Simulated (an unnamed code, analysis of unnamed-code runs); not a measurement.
# N-H pair in ZnSe: local vibrational mode, PBE

Subject: N-H pair in ZnSe. Wanted: its local vibrational mode, in one set-up (PBE, 32-site cell, PBE lattice, 420 eV, k: the zone centre alone). The model is a cell of 32 host atoms with N put on another atom's site and H put in between. The frequencies come from force constants among the defect atom and its neighbours, with the masses of the isotopes named.

What was measured. N-H stretch, 1H: 3194 cm⁻¹ at 9 K, by FTIR absorption and Raman spectroscopy (quoted in “Hydrogen in Compound Semiconductors”, 1993, E.E. Haller, quoting earlier work). N-H wag, 1H: 783 cm⁻¹ at 9 K, by FTIR absorption and Raman spectroscopy (quoted in “Hydrogen in Compound Semiconductors”, 1993, E.E. Haller, quoting earlier work). The calculation is set beside it at the end.

Main program and level: unnamed code; plane-wave PAW DFT, PBE; relaxation of all atoms of a defect supercell.

## (1) The structure

The cell holds 33 atoms: 16 Zn, 15 Se, 1 N and 1 H. Its edges and angles: a = 9.928 Å, b = 9.928 Å, c = 9.928 Å, α = 109.5°, β = 109.5°, γ = 109.5°. It derives from ZnSe (space group F-43m). Nearest the centre at fractional (0.460, 0.710, 0.460): H33 at 0.39 Å, N28 at 0.64 Å, Zn7 at 2.54 Å, Zn12 at 2.64 Å, Zn16 at 2.64 Å, Zn9 at 2.64 Å, Se22 at 3.74 Å, Se19 at 3.74 Å.

The host's primitive cell comes from a first run (plane-wave PAW DFT, PBE; relaxation of the host's cell and atoms): vectors of 4.053, 4.053 and 4.053 Å. That is 23.54 Å³ an atom, 3.4 % over the diffraction cell's volume. The supercell is built on it.

## (2) Relaxation, charge 0

Every later number rests on the structure around the defect, so the atoms are relaxed at the host's lattice first.

Input file relax/input.yaml:

```yaml
relax:
  f_tol: 0.01
  max_steps: 80
  random_displacement: { amplitude: 0.02, seed: 195 }
crystal:
  lattice:
    - [-5.73182924, 5.73182924, -5.73182924]
    - [5.73182924, 5.73182924, 5.73182924]
    - [5.73182924, -5.73182924, -5.73182924]
  atoms:
    - { symbol: Zn, position: [0.0, 0.0, 0.0] }
    - { symbol: Zn, position: [0.0, 0.25, 0.75] }
    - { symbol: Zn, position: [0.0, 0.5, 0.5] }
    - { symbol: Zn, position: [0.0, 0.75, 0.25] }
    - { symbol: Zn, position: [0.25, 0.0, 0.75] }
    - { symbol: Zn, position: [0.25, 0.25, 0.5] }
    - { symbol: Zn, position: [0.204674156, 0.454674156, 0.204674156] }
    - { symbol: Zn, position: [0.25, 0.75, 0.0] }
    - { symbol: Zn, position: [0.5, 0.0, 0.5] }
    - { symbol: Zn, position: [0.5, 0.25, 0.25] }
    - { symbol: Zn, position: [0.5, 0.5, 0.0] }
    - { symbol: Zn, position: [0.5, 0.75, 0.75] }
    - { symbol: Zn, position: [0.75, 0.0, 0.25] }
    - { symbol: Zn, position: [0.75, 0.25, 0.0] }
    - { symbol: Zn, position: [0.75, 0.5, 0.75] }
    - { symbol: Zn, position: [0.75, 0.75, 0.5] }
    - { symbol: Se, position: [0.0, 0.0, 0.75] }
    - { symbol: Se, position: [0.0, 0.25, 0.5] }
    - { symbol: Se, position: [0.0, 0.5, 0.25] }
    - { symbol: Se, position: [0.0, 0.75, 0.0] }
    - { symbol: Se, position: [0.25, 0.0, 0.5] }
    - { symbol: Se, position: [0.25, 0.25, 0.25] }
    - { symbol: Se, position: [0.25, 0.5, 0.0] }
    - { symbol: Se, position: [0.25, 0.75, 0.75] }
    - { symbol: Se, position: [0.5, 0.0, 0.25] }
    - { symbol: Se, position: [0.5, 0.25, 0.0] }
    - { symbol: Se, position: [0.5, 0.5, 0.75] }
    - { symbol: "N", position: [0.525175209, 0.775175209, 0.525175209] }
    - { symbol: Se, position: [0.75, 0.0, 0.0] }
    - { symbol: Se, position: [0.75, 0.25, 0.75] }
    - { symbol: Se, position: [0.75, 0.5, 0.5] }
    - { symbol: Se, position: [0.75, 0.75, 0.25] }
    - { symbol: H, position: [0.420543, 0.670543, 0.420543] }
basis:
  ecutwfc: 420
  xc_grid: 2
hamiltonian:
  xc: pbe
kpoints:
  mp_grid: { grid: [1, 1, 1] }
scf:
  occupations: { method: fermi_dirac, width: 0.01 }
  max_iter: 80
output:
  forces: true
checkpoint:
  write: "../relax.run"
  compress: false
  write_wavefunctions: true
  write_every: 100000
```

The run is started by

```
dft run input.yaml --threads 2 --pin off --max-ram 3768MiB --backend cpu --events-out ev --progress --plain --runs-dir out
```

Numbers of over 12 decimals in the logs are rounded to 6 here.

Log:

```text
[... repeated set-up lines and file paths are left out, and long positions are rounded to six places ...]
Engine: dft, aarch64-unknown-linux-gnu
Pseudopotentials: kind: paw
Pseudopotential: Zn, paw, valence charge 12, recommended cutoff 420 eV (normal), Zn.paw
Pseudopotential: Se, paw, valence charge 16, recommended cutoff 420 eV (normal), Se.paw
Pseudopotential: N, paw, valence charge 5, recommended cutoff 420 eV (normal), N.paw
Pseudopotential: H, paw, valence charge 1, recommended cutoff 420 eV (normal), H.paw
Functional definition: PBE
  parameter kappa = 0.804
  parameter beta = 0.066725
  exchange = pbe_x(kappa = kappa, mu = beta*pi^2/3)
  correlation = pbe_c(beta = beta)
Crystal: 33 atoms, lattice volume = 753.251 Å³
Basis set: ecut = 420 eV, 14771 PW (Γ), exchange–correlation on 144×144×144 points (8 copies of the dense FFT grid, shifted against one another)
Bands: 263, of which v1, the nominal top of the filled ones, is band 219 counted from 1 (218 counted from 0)
Symmetry: 1 space group operations
k-points: 1
Non-local potential: Zn, projectors of the file, l = 0: 2, l = 1: 2, l = 2: 3, l = 3: 1
Non-local potential: Se, projectors of the file, l = 0: 2, l = 1: 2, l = 2: 3, l = 3: 1
Non-local potential: N, projectors of the file, l = 0: 2, l = 1: 2, l = 2: 1
Non-local potential: H, projectors of the file, l = 0: 2, l = 1: 1
PAW form: soft (Blöchl's): semilocal exchange-correlation on the pseudo side does not see the compensation charge
PAW one-centre angular grid: Zn, 590 points (default); XC on 64 Gauss nodes
PAW one-centre angular grid: Se, 590 points (default); XC on 64 Gauss nodes
PAW one-centre angular grid: N, 110 points (default); XC on 64 Gauss nodes
PAW one-centre angular grid: H, 110 points (default); XC on 64 Gauss nodes
Initial density: superposition of atomic densities (neutral atoms: chi_scale 0, normalization atom), corrected by the library's trained network
Initial wavefunctions: pseudopotential atomic-orbital guess
Functional: x = pbe(κ = 0.804, μ = 0.219515), c = pbe(β = 0.066725)
SCF iter   1: F=—  HF=-135558.358170 eV  |F-HF|=—  |Δ(HF+E_count)|=         —  Δρ=3.54e-3  dr2=1.77e-1  ethr=1.77e-3  ⟨swp⟩=6.0  Hψ=1027  notcnv=0  defer=1
preconditioner: auto → Resta (q_TF=auto, 2.493 Å⁻¹)  ε∞=5.5  [insulator: Δε(μ)=0.889 eV  Ē_g=10.776 eV  σ=0.010 eV  W_gap=1.00  n_scr=200 (ndim 8)  ℏωp=23.0 eV  f_vac=0.132  D(μ)=0.00/eV (n_scr^D=0)  ε∞_Penn≈5.5]
SCF iter   2: F=—  HF=-135558.331162 eV  |F-HF|=—  |Δ(HF+E_count)|=   2.70e-2  Δρ=2.00e-3  dr2=2.90e-2  ethr=4.04e-5  ⟨swp⟩=3.0  Hψ=452  notcnv=0  defer=36
SCF iter   3: F=—  HF=-135558.327156 eV  |F-HF|=—  |Δ(HF+E_count)|=   4.01e-3  Δρ=7.80e-4  dr2=1.01e-2  ethr=6.61e-6  ⟨swp⟩=2.0  Hψ=376  notcnv=0  defer=36
SCF iter   4: F=—  HF=-135558.326163 eV  |F-HF|=—  |Δ(HF+E_count)|=   9.93e-4  Δρ=3.13e-4  dr2=1.53e-3  ethr=2.30e-6  ⟨swp⟩=2.0  Hψ=375  notcnv=0  defer=36
SCF iter   5: F=—  HF=-135558.326087 eV  |F-HF|=—  |Δ(HF+E_count)|=   7.59e-5  Δρ=1.65e-4  dr2=1.98e-4  ethr=3.49e-7  ⟨swp⟩=2.0  Hψ=372  notcnv=0  defer=36
SCF iter   6: F=—  HF=-135558.326152 eV  |F-HF|=—  |Δ(HF+E_count)|=   6.54e-5  Δρ=5.08e-5  dr2=2.46e-5  ethr=4.51e-8  ⟨swp⟩=2.0  Hψ=403  notcnv=0  defer=36
SCF iter   7: F=—  HF=-135558.326187 eV  |F-HF|=—  |Δ(HF+E_count)|=   3.52e-5  Δρ=2.48e-5  dr2=5.22e-6  ethr=5.62e-9  ⟨swp⟩=2.0  Hψ=431  notcnv=0  defer=36
SCF iter   8: F=-135558.326201 eV  HF=-135558.326200 eV  |F-HF|=8.90e-7  |Δ(HF+E_count)|=   1.28e-5  Δρ=6.18e-6  dr2=4.26e-7  ethr=5.71e-10  ⟨swp⟩=4.0  Hψ=814  notcnv=0
SCF 1 converged in 8 iterations: F = -135558.326201 eV  dr2 = 4.26e-7
  greatest PAW one-centre occupation: 1.000 electrons in one spin orbital (limit 2), on the Se atom at site 21 (counted from 0), in its partial waves of l = 2
relax step   1: F+E_penalty+E_count = -135558.32620105 eV  Δ(F+E_penalty+E_count) = +0.000e0 eV  max|allowed force component| = 1.378e0 eV/Å  Δτ_max = 0.0000 Å  (8 SCF iters, dr2 threshold 2.50e-6 eV, accepted)
[... the SCF cycles and remarks between the steps are left out from here to the last step ...]
relax step   2: F+E_penalty+E_count = -135559.39339694 eV  Δ(F+E_penalty+E_count) = -1.067e0 eV  max|allowed force component| = 9.971e-1 eV/Å  Δτ_max = 0.1923 Å  (7 SCF iters, dr2 threshold 1.00e-4 eV, accepted)
relax step   3: F+E_penalty+E_count = -135559.87441226 eV  Δ(F+E_penalty+E_count) = -4.810e-1 eV  max|allowed force component| = 2.468e-1 eV/Å  Δτ_max = 0.1949 Å  (7 SCF iters, dr2 threshold 6.21e-5 eV, accepted)
relax step   4: F+E_penalty+E_count = -135559.92080233 eV  Δ(F+E_penalty+E_count) = -4.639e-2 eV  max|allowed force component| = 1.772e-1 eV/Å  Δτ_max = 0.1558 Å  (7 SCF iters, dr2 threshold 3.81e-6 eV, accepted)
relax step   5: F+E_penalty+E_count = -135559.93079577 eV  Δ(F+E_penalty+E_count) = -9.993e-3 eV  max|allowed force component| = 5.737e-2 eV/Å  Δτ_max = 0.0211 Å  (5 SCF iters, dr2 threshold 1.96e-6 eV, accepted)
relax step   6: F+E_penalty+E_count = -135559.93312713 eV  Δ(F+E_penalty+E_count) = -2.331e-3 eV  max|allowed force component| = 1.386e-2 eV/Å  Δτ_max = 0.0191 Å  (7 SCF iters, dr2 threshold 3.45e-7 eV, accepted)
SCF iter   1: F=—  HF=-135559.933274 eV  |F-HF|=—  |Δ(HF+E_count)|=         —  Δρ=1.91e-4  dr2=1.50e-4  ethr=3.36e-7  ⟨swp⟩=6.0  Hψ=737  notcnv=0  defer=34
SCF iter   2: F=—  HF=-135559.933212 eV  |F-HF|=—  |Δ(HF+E_count)|=   6.25e-5  Δρ=9.22e-5  dr2=2.89e-5  ethr=3.44e-8  ⟨swp⟩=2.0  Hψ=435  notcnv=0  defer=36
SCF iter   3: F=—  HF=-135559.933183 eV  |F-HF|=—  |Δ(HF+E_count)|=   2.84e-5  Δρ=2.18e-5  dr2=3.38e-6  ethr=6.59e-9  ⟨swp⟩=2.0  Hψ=371  notcnv=0  defer=36
SCF iter   4: F=—  HF=-135559.933183 eV  |F-HF|=—  |Δ(HF+E_count)|=   2.13e-7  Δρ=6.70e-6  dr2=3.79e-7  ethr=7.73e-10  ⟨swp⟩=3.0  Hψ=447  notcnv=0  defer=36
SCF iter   5: F=—  HF=-135559.933183 eV  |F-HF|=—  |Δ(HF+E_count)|=   1.33e-7  Δρ=4.28e-6  dr2=9.82e-8  ethr=2.28e-11  ⟨swp⟩=5.0  Hψ=848  notcnv=0
SCF iter   6: F=-135559.933183 eV  HF=-135559.933183 eV  |F-HF|=4.07e-9  |Δ(HF+E_count)|=   4.15e-8  Δρ=1.09e-6  dr2=1.36e-8  ethr=2.24e-11  ⟨swp⟩=4.0  Hψ=803  notcnv=0
SCF 7 converged in 6 iterations: F = -135559.933183 eV  dr2 = 1.36e-8
relax step   7: F+E_penalty+E_count = -135559.93318313 eV  Δ(F+E_penalty+E_count) = -5.600e-5 eV  max|allowed force component| = 6.394e-3 eV/Å  Δτ_max = 0.0040 Å  (6 SCF iters, accepted)
NSCF: frozen V_eff on 1 k-points
the band table was solved once a step of the walk had ended and its energy, with any forces and stress, was formed, with the checks that follow a solve (851 applications of the Hamiltonian). They found nothing against the state; [...]
SCF converged after 6 iterations
Free energy (F): -135559.933183 eV
Harris-Foulkes:  -135559.933183 eV  (|F-HF|=4.07e-9)
Internal energy: -135559.933183 eV  (E = F + TS)
E sigma→0 (E₀):  -135559.933183 eV
Fermi energy:    6.604235 eV
--- Per-component energies (eV) ---
  E_band       = -5949.769378
  E_kinetic    = 4015.731590
  E_local      = -69520.642044  (includes V_loc(G=0)·N_el)
  E_nonlocal   = 946.055219
  E_hartree    = 32049.423256
  E_xc         = -3817.810771
  E_vxc        = -2379.624692  (∫ρ·V_xc dr)
  E_paw        = -58058.326995  (= ΣΔE_a)
  E_vpaw       = -3110.120886  (= ΣTr[D̂ρ^β])
  E_aug_tail   = -0.015549  (compensation charges beyond the density's cutoff)
  E_ewald      = -41174.347889
  E_smearing   = -0.000000  (= −TS)
  E_closure    = 0.000000  (closes the sum)
  Σ components = -135559.933183   (vs F -135559.933183, Δ=0.00e0)
--- Forces (eV/Å), atoms counted from 1 ---
  atom   1  Zn     0.00003075     0.00004666    -0.00063204
  atom   2  Zn     0.00010333     0.00058884    -0.00005417
  atom   3  Zn     0.00019822    -0.00010073     0.00036904
  atom   4  Zn     0.00024950    -0.00019300     0.00015761
  atom   5  Zn    -0.00158128     0.00076955    -0.00074863
  atom   6  Zn    -0.00031339    -0.00013345    -0.00023817
  atom   7  Zn     0.00127887     0.00111234    -0.00115713
  atom   8  Zn    -0.00032799     0.00008661     0.00020122
  atom   9  Zn     0.00033976     0.00059543     0.00208721
  atom  10  Zn    -0.00003700    -0.00005545    -0.00009190
  atom  11  Zn    -0.00028179     0.00012028     0.00027726
  atom  12  Zn     0.00056976    -0.00215970    -0.00039115
  atom  13  Zn     0.00061674    -0.00152268    -0.00077733
  atom  14  Zn     0.00070992     0.00005227    -0.00001278
  atom  15  Zn     0.00058302     0.00067953     0.00151692
  atom  16  Zn    -0.00237175     0.00044919    -0.00053284
  atom  17  Se     0.00086371    -0.00124188     0.00133630
  atom  18  Se    -0.00091243    -0.00024847     0.00080696
  atom  19  Se    -0.00099036     0.00020771    -0.00021258
  atom  20  Se    -0.00090077    -0.00095219     0.00016700
  atom  21  Se     0.00021819    -0.00031182    -0.00034060
  atom  22  Se     0.00032725     0.00033837     0.00096494
  atom  23  Se     0.00067027    -0.00098162    -0.00068040
  atom  24  Se     0.00022415     0.00030564     0.00012218
  atom  25  Se    -0.00005808     0.00027396    -0.00030695
  atom  26  Se    -0.00017329    -0.00110327     0.00092217
  atom  27  Se    -0.00006444     0.00034908    -0.00015972
  atom  28  N     -0.00357814    -0.00302659     0.00335474
  atom  29  Se    -0.00128276     0.00069584     0.00118770
  atom  30  Se    -0.00133936    -0.00097386    -0.00053338
  atom  31  Se     0.00043809    -0.00038051    -0.00035881
  atom  32  Se     0.00044987     0.00032723     0.00017202
  atom  33  H      0.00632215     0.00636605    -0.00639368
  max |Σ_I F_I| component: 2.10e-5 eV/Å
--- Band table (eV) ---
  k-point 0: bands = ["-40.7942", "-40.7941", "-40.7940", "-40.7840", [... 255 left out ...] "12.8732", "12.8874", "12.9070", "12.9560"]
--- Relaxed structure (7 steps of the walk, 7 accepted, 0 SCFs on fresh bases) ---
  F+E_penalty+E_count = -135559.93318313 eV   max|allowed force component| = 6.394e-3 eV/Å
  atoms:
    - { symbol: Zn, position: [-0.001699, -0.005086, -0.001778] }
    - { symbol: Zn, position: [-0.001721, 0.248368, 0.744712] }
    - { symbol: Zn, position: [0.000578, 0.503655, 0.507930] }
    - { symbol: Zn, position: [0.000567, 0.758093, 0.253473] }
    - { symbol: Zn, position: [0.244181, -0.007119, 0.742703] }
    - { symbol: Zn, position: [0.253553, 0.250672, 0.507921] }
    - { symbol: Zn, position: [0.181219, 0.431294, 0.181098] }
    - { symbol: Zn, position: [0.253557, 0.758103, 0.000489] }
    - { symbol: Zn, position: [0.515244, -0.026560, 0.515199] }
    - { symbol: Zn, position: [0.508011, 0.250645, 0.253473] }
    - { symbol: Zn, position: [0.508011, 0.503649, 0.000488] }
    - { symbol: Zn, position: [0.515265, 0.765350, 0.723281] }
    - { symbol: Zn, position: [0.742774, -0.007136, 0.244092] }
    - { symbol: Zn, position: [0.744838, 0.248402, -0.001765] }
    - { symbol: Zn, position: [0.742788, 0.494269, 0.742693] }
    - { symbol: Zn, position: [0.723330, 0.765355, 0.515183] }
    - { symbol: Se, position: [-0.001296, 0.000711, 0.750543] }
    - { symbol: Se, position: [-0.002656, 0.247442, 0.495372] }
    - { symbol: Se, position: [-0.004865, 0.501275, 0.251100] }
    - { symbol: Se, position: [-0.002648, 0.745559, -0.002730] }
    - { symbol: Se, position: [0.259388, -0.001850, 0.500440] }
    - { symbol: Se, position: [0.251180, 0.245199, 0.251086] }
    - { symbol: Se, position: [0.251158, 0.501247, -0.005021] }
    - { symbol: Se, position: [0.259399, 0.750623, 0.747973] }
    - { symbol: Se, position: [0.500520, -0.001871, 0.259321] }
    - { symbol: Se, position: [0.495478, 0.247448, -0.002725] }
    - { symbol: Se, position: [0.500530, 0.509485, 0.747966] }
    - { symbol: N, position: [0.536244, 0.786349, 0.536188] }
    - { symbol: Se, position: [0.750633, 0.000724, -0.001365] }
    - { symbol: Se, position: [0.750627, 0.248798, 0.750554] }
    - { symbol: Se, position: [0.748050, 0.509486, 0.500431] }
    - { symbol: Se, position: [0.748045, 0.750608, 0.259316] }
    - { symbol: H, position: [0.432766, 0.682878, 0.432721] }
```

Elapsed: 1.7 min, on 2 threads of Arm Neoverse N1, shared host; peak memory 1 GiB.

The run converged, but on settings that a careful run would not use, so its numbers are not the defect's.

[end of part 1 of 2]

[Logs are printed without paths, hosts, clocks, repeated set-up lines and the standing remarks that a program may print on its own settings, such as how far it seeks lower states.]

[Hosts, paths, dates, database ids (printed as entryN), source tags and the programs' standing remarks are cut or masked in the printed files.]

[For some hosts the program warned that the k-mesh of the response run may be too coarse for force constants and the static dielectric constant; such warnings are not shown here.]
